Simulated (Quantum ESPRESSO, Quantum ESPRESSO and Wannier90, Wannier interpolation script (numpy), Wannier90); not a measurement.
**Nb: Hall response under strain**

How sensitive is the Hall response of Nb to the lattice?

Main program and level: Quantum ESPRESSO and Wannier90; PBE, plane waves, spinors with spin–orbit coupling; Wannier interpolation.

Most raw output is cut from this account.

The database entry behind the starting cell differs from later determinations by our own check (about 0.8 % long, hydrogen-cycled sample), so it need not match the best structure at ambient conditions.

### 1. The starting structure

It takes space group Im-3m (No. 229, cubic). Conventional cell: a = 3.328 Å, b = 3.328 Å, c = 3.328 Å, α = 90.00°, β = 90.00°, γ = 90.00°. Nb has 8 Nb at 2.88 Å nearest.

The cell is taken from the Crystallography Open Database. 

### 2. SCF on spinors, Quantum ESPRESSO

A spin Hall current needs spin–orbit coupling here, so the states are spinors from the start. The run fixes the density and the energy scale for the windows of the Wannier step.

The input, scf.in:

```
&control
  calculation = 'scf', prefix = 'w', outdir = './tmp', pseudo_dir = './pseudo'
/
&system
  ibrav = 0, nat = 1, ntyp = 1
  ecutwfc = 70
  occupations = 'smearing', smearing = 'fd', degauss = 0.003675
  nbnd = 29
  noncolin = .true., lspinorb = .true.
/
&electrons
  conv_thr = 1e-09, mixing_beta = 0.4, mixing_mode = 'plain', electron_maxstep = 100
/
CELL_PARAMETERS angstrom
 -1.66395000 1.66395000 1.66395000
 1.66395000 -1.66395000 1.66395000
 1.66395000 1.66395000 -1.66395000
ATOMIC_SPECIES
 Nb 1.0 Nb.upf
ATOMIC_POSITIONS crystal
 Nb 0.00000000 0.00000000 0.00000000
K_POINTS automatic
 9 9 9 0 0 0
```

Run with:

```sh
$ OMP_NUM_THREADS=1 mpirun -n 4 pw.x -nk 4 -in scf.in > scf.out
```

It took 7.6 s on 4 MPI ranks of Arm Neoverse V2, shared host.

Read from the output:

```
Fermi energy : 17.53 eV
```

The run, held to time reversal, converged; its Fermi energy lies at 17.53 eV on this program's zero.

### 3. States on the Wannier mesh

This interface needs every point of a uniform mesh, without symmetry, and many empty states for the outer window.

The input, nscf.in:

```
&control
  calculation = 'nscf', prefix = 'w', outdir = './tmp', pseudo_dir = './pseudo', verbosity = 'low'
/
&system
  ibrav = 0, nat = 1, ntyp = 1
  ecutwfc = 70
  occupations = 'smearing', smearing = 'fd', degauss = 0.003675
  nbnd = 46
  noncolin = .true., lspinorb = .true.
  nosym = .true., noinv = .true.
/
&electrons
  conv_thr = 1e-09, mixing_beta = 0.4, mixing_mode = 'plain', electron_maxstep = 100, diago_full_acc = .true.
/
CELL_PARAMETERS angstrom
 -1.66395000 1.66395000 1.66395000
 1.66395000 -1.66395000 1.66395000
 1.66395000 1.66395000 -1.66395000
ATOMIC_SPECIES
 Nb 1.0 Nb.upf
ATOMIC_POSITIONS crystal
 Nb 0.00000000 0.00000000 0.00000000
K_POINTS crystal
216
 0.0000000000 0.0000000000 0.0000000000 0.00462963
 0.0000000000 0.0000000000 0.1666666667 0.00462963
 0.0000000000 0.0000000000 0.3333333333 0.00462963
 ... (the rest of the uniform mesh)
```

Run with:

```sh
$ OMP_NUM_THREADS=1 mpirun -n 4 pw.x -nk 4 -in nscf.in > nscf.out
```

Wall time 63 s (4 MPI ranks); 4.2 min of CPU time.

### 4. Overlaps, projections and spin matrices

Overlaps between neighbouring points give spreads and the position operator; the spin matrices serve the spin current.

The input, pw2wan.in:

```
&inputpp
  outdir = './tmp', prefix = 'w', seedname = 'w'
  write_mmn = .true., write_amn = .true., write_spn = .true., spn_formatted = .true.
/
```

Run with:

```sh
$ OMP_NUM_THREADS=1 mpirun -n 4 pw2wannier90.x -in pw2wan.in > pw2wannier90.out
```

Elapsed: 23 s, on 4 MPI ranks.

### 5. Subspace and localisation

Wannier90 first disentangles the subspace, then fixes the gauge.

The input, w.win:

```
num_wann = 18
num_bands = 38
exclude_bands = 1-8
dis_win_max = 55.27
dis_froz_max = 20.53
dis_num_iter = 200
dis_conv_tol = 1e-7
dis_mix_ratio = 0.8
num_iter = 200
conv_tol = 1e-6
conv_window = 4
num_print_cycles = 50
guiding_centres = true
spinors = true
spn_formatted = true
write_u_matrices = true
begin projections
f=0.000000,0.000000,0.000000:s;p;d
end projections
begin unit_cell_cart
ang
 -1.66395000 1.66395000 1.66395000
 1.66395000 -1.66395000 1.66395000
 1.66395000 1.66395000 -1.66395000
end unit_cell_cart
begin atoms_frac
Nb 0.00000000 0.00000000 0.00000000
end atoms_frac
mp_grid = 6 6 6
begin kpoints
 0.0000000000 0.0000000000 0.0000000000
 0.0000000000 0.0000000000 0.1666666667
 0.0000000000 0.0000000000 0.3333333333
 ... (the rest of the uniform mesh)
end kpoints
```

Run with:

```sh
$ OMP_NUM_THREADS=1 mpirun -n 4 wannier90.x w > wannier90.out
```

Numbers from this step:

| Item | Value |
| --- | --- |
| gauge-invariant spread | 18.29 Å² |
| diagonal spread | 0.004406 Å² |
| off-diagonal spread | 3.348 Å² |
| total spread | 21.64 Å² |

Interpolated by postw90 (geninterp) along a path through the zone, the model misses the run's bands near the Fermi energy by 15 meV r.m.s. (62 meV at most).

### 6. Berry-phase sums

Now the model is summed over the zone. Several meshes show the convergence; the finer ones use the symmetry of the state to skip equivalent points.

A script takes Wannier90's subspace and gauge as they are, with no iterations of its own, and reads the exact spin matrices. Pairs of states closer than 0.02 eV are damped in the spin and orbital sums (the key broadening serves the optics alone). Meshes are rounded to multiples of the Wannier mesh, and the results are averaged over the point group, which imposes its zeros and equalities. 

The input, berry.in:

```
seed = w
model = wannier90
reduce_mesh = true
fermi_energy = 17.52648
temperature = 300
threads = 4
electrons = 5
meshes = 42 42 42  90 90 90  132 132 132
outer_window = 11.46 55.27
frozen_window = 11.46 20.53
broadening = 0.1
```

Run with:

```sh
$ python berry.py berry.in
```

Elapsed: 26 s, on 4 threads; peak memory 0.33 GiB.

The model follows the run's bands within 1.5 eV of the Fermi energy to 15 meV r.m.s. and 62 meV at worst, inside the 50 and 400 meV that were set as limits.

On the meshes from coarse to fine the spin Hall component z:xy at 300 K reads -71, -71 and -71 (hbar/e) S/cm. The last step changes it by under 1 %, so at the Fermi energy the sum has settled for this model.

T = 300 K, mesh [132, 132, 132]. Table of spin Hall conductivity, z:xy = x:yz = y:zx by shift of the Fermi energy, zero at the neutral filling:

```csv
shift of the Fermi energy (eV),"spin Hall conductivity, z:xy = x:yz = y:zx ((hbar/e) S/cm)"
-1.50,456
-1.35,97.8
-1.20,-54.9
-1.05,-175
-0.95,-260
-0.80,-365
-0.65,-307
-0.50,-596
-0.35,-209
-0.20,-90.2
-0.05,-68.4
0.00,-71
0.05,-79.3
0.20,-169
0.35,-289
0.50,-372
0.65,-365
0.80,-333
0.95,-314
1.05,-305
1.20,-285
1.35,-270
1.50,-260
```

### 7. Self-consistent run, Quantum ESPRESSO

The cell is changed (volume strain -0.060, counted from the unstrained cell), and the chain is run anew.

The cell differs from the one that the last finished run ended in (a 2.882 → 2.823 Å, b 2.882 → 2.823 Å, c 2.882 → 2.823 Å).

Edit scf.in of step 2 so:

```diff
@@ -14,5 +14,5 @@
 CELL_PARAMETERS angstrom
- -1.66395000 1.66395000 1.66395000
- 1.66395000 -1.66395000 1.66395000
- 1.66395000 1.66395000 -1.66395000
+ -1.62998231 1.62998231 1.62998231
+ 1.62998231 -1.62998231 1.62998231
+ 1.62998231 1.62998231 -1.62998231
 ATOMIC_SPECIES
```

Run with:

```sh
$ OMP_NUM_THREADS=1 mpirun -n 4 pw.x -nk 4 -in scf.in > scf.out
```

The job ended after 7.3 s (4 MPI ranks).

This step gave:

```yaml
fermi_energy: 18.84 eV
```

The run, held to time reversal, converged; its Fermi energy lies at 18.84 eV on this program's zero.

### 8. Subspace and localisation

Wannier90 is run for this member, with up to 200 localisation steps.

Edit w.win of step 5 so:

```diff
@@ -3,4 +3,4 @@
 exclude_bands = 1-8
-dis_win_max = 55.27
-dis_froz_max = 20.53
+dis_win_max = 57.78
+dis_froz_max = 21.84
 dis_num_iter = 200
@@ -21,5 +21,5 @@
 ang
- -1.66395000 1.66395000 1.66395000
- 1.66395000 -1.66395000 1.66395000
- 1.66395000 1.66395000 -1.66395000
+ -1.62998231 1.62998231 1.62998231
+ 1.62998231 -1.62998231 1.62998231
+ 1.62998231 1.62998231 -1.62998231
 end unit_cell_cart
```

Run with:

```sh
$ OMP_NUM_THREADS=1 mpirun -n 4 wannier90.x w > wannier90.out
```

This step gave:

```yaml
gauge_invariant_spread: 18.06 Å²
diagonal_spread: 0.003241 Å²
off_diagonal_spread: 3.261 Å²
total_spread: 21.32 Å²
```

Interpolated by postw90 (geninterp) along a path through the zone, the model misses the run's bands near the Fermi energy by 19 meV r.m.s. (78 meV at most).

### 9. Berry-phase sums

The same sums are made on Wannier90's model.

The input, berry.in:

```
seed = w
model = wannier90
reduce_mesh = true
fermi_energy = 18.83711
temperature = 300
threads = 4
electrons = 5
meshes = 42 42 42  90 90 90  138 138 138
outer_window = 12.65 57.78
frozen_window = 12.65 21.84
broadening = 0.1
```

Run with:

```sh
$ python berry.py berry.in
```

Run time: 27 s. Hardware: 4 threads; peak memory 0.33 GiB; 99 s of CPU time.

The model follows the run's bands within 1.5 eV of the Fermi energy to 19 meV r.m.s. and 78 meV at worst, inside the 50 and 400 meV that were set as limits.

On the meshes from coarse to fine the spin Hall component z:xy at 300 K reads -71, -71 and -71 (hbar/e) S/cm. The last step changes it by under 1 %, so at the Fermi energy the sum has settled for this model.

### 10. The other members

The remaining members follow the same steps, on meshes that follow the cell. Their meshes and the values on the three meshes of the zone sum are listed; a run whose values don't stand shows the reason.

```csv
run,SCF mesh,Wannier mesh,finest sum,spin Hall value on the three meshes
volume strain -0.030,9×9×9,6×6×6,132×132×132,"-71, -72, -72"
volume strain +0.030,9×9×9,6×6×6,132×132×132,"-70, -69, -69"
volume strain +0.060,9×9×9,6×6×6,132×132×132,"-75, -75, -74"
```

### 11. Trends

```csv
run,spin Hall conductivity ((hbar/e) S/cm),"miss along the path near the Fermi energy, r.m.s. (eV)"
unstrained,-71,0.0151
volume strain -0.060,-71,0.0186
volume strain -0.030,-72,0.0156
volume strain +0.030,-69,0.0142
volume strain +0.060,-74,0.0138
```

The runs together, line z:xy. Spin Hall conductivity, z:xy against shift of the Fermi energy, zero at the neutral filling; values in (hbar/e) S/cm:

```csv
shift of the Fermi energy (eV),unstrained,volume strain -0.060,volume strain -0.030,volume strain +0.030,volume strain +0.060
-1.50,456,174,349,384,253
-1.40,200,22.5,98.8,349,405
-1.25,-18.9,-86.6,-57,30.4,96.8
-1.15,-87.4,-144,-116,-57.4,-11.9
-1.00,-219,-268,-248,-196,-150
-0.90,-295,-340,-318,-277,-237
-0.80,-365,-408,-388,-346,-323
-0.65,-307,-450,-360,-273,-258
-0.55,-462,-648,-581,-359,-291
-0.40,-318,-202,-256,-393,-483
-0.30,-149,-107,-133,-167,-196
-0.20,-90.2,-69.9,-83.2,-94.5,-107
-0.05,-68.4,-63.6,-67,-67.9,-74.3
0.00,-71,-71.1,-71.5,-69.1,-74.4
0.05,-79.3,-85.4,-82.1,-75.9,-79.7
0.20,-169,-202,-182,-158,-153
0.30,-273,-275,-268,-268,-275
0.40,-307,-313,-304,-306,-324
0.55,-382,-372,-376,-384,-396
0.65,-365,-352,-360,-368,-376
0.80,-333,-323,-330,-336,-342
0.90,-319,-311,-317,-322,-327
1.00,-309,-302,-308,-312,-317
1.15,-292,-288,-292,-294,-297
1.25,-278,-275,-278,-280,-283
1.40,-266,-264,-266,-267,-270
1.50,-260,-258,-259,-260,-262
```

The three components z:xy, x:yz and y:zx, in (ħ/e) S/cm:

```csv
run,z:xy,x:yz,y:zx
unstrained,-71,-71,-71
volume strain -0.060,-71,-71,-71
volume strain -0.030,-72,-72,-72
volume strain +0.030,-69,-69,-69
volume strain +0.060,-74,-74,-74
```

### 12. A fit, tried on a run left out

If no state crosses the Fermi energy abruptly, the value should move smoothly with the strain ε, and a parabola σ = c0 + c1 ε + c2 ε² should hold the slope and its change. Runs flagged as in doubt, or whose last mesh step exceeds 10 %, are not used. The run “unstrained” is left out of the fit.

```csv
ε,computed ((hbar/e) S/cm),fit,residual
-0.060,-71,-72,1
-0.030,-72,-70,-2
0.030,-69,-71,2
0.060,-74,-73,-1
```

Least squares gives c0 = -69.83, c1 = -10 and c2 = -740.7 (hbar/e) S/cm, with an r.m.s. residual of 1.4. At ε = 0.000 the fit gives (-69.83) + (-10) × (0.000) + (-740.7) × (0.000)² = -70, and the run left out has -71.

### 13. Outcome

```yaml
spin_hall_conductivity_z_xy_unstrained: -71 (hbar/e) S/cm
spin_hall_conductivity_z_xy_volume_strain_minus_0p060: -71 (hbar/e) S/cm
spin_hall_conductivity_z_xy_volume_strain_minus_0p030: -72 (hbar/e) S/cm
spin_hall_conductivity_z_xy_volume_strain_plus_0p030: -69 (hbar/e) S/cm
spin_hall_conductivity_z_xy_volume_strain_plus_0p060: -74 (hbar/e) S/cm
```

The three components, equal by symmetry, span -74 to -69 (ħ/e) S/cm over the 5 runs whose values stand. The residuals aren't small against the spread, which can be noise of the meshes and models or real steps; the runs don't tell which. The fit misses the run left out by 1 (hbar/e) S/cm, against a spread of 5 over the series. All runs share the errors of the recipe, which such a test can't show. Only the intrinsic part is computed; wherever there are carriers, scattering adds side-jump and skew parts of either sign.

[Logs and program files are shortened in this print: banners, set-up blocks, solver, clock and traceback lines can be left out without a mark of their own.]

[Logs are printed without paths, hosts, clocks, repeated set-up lines and the standing remarks that a program may print on its own settings, such as how far it seeks lower states.]

[Hosts, paths, dates, database ids (printed as entryN), source tags and the programs' standing remarks are cut or masked in the printed files.]

[Where a cell is said to come from a database of computed structures, the database is the Materials Project.]

[Lattice constants of own cells that a recipe calls measured were typed without a cited source.]

[This study's Quantum ESPRESSO runs used version 7.5.]
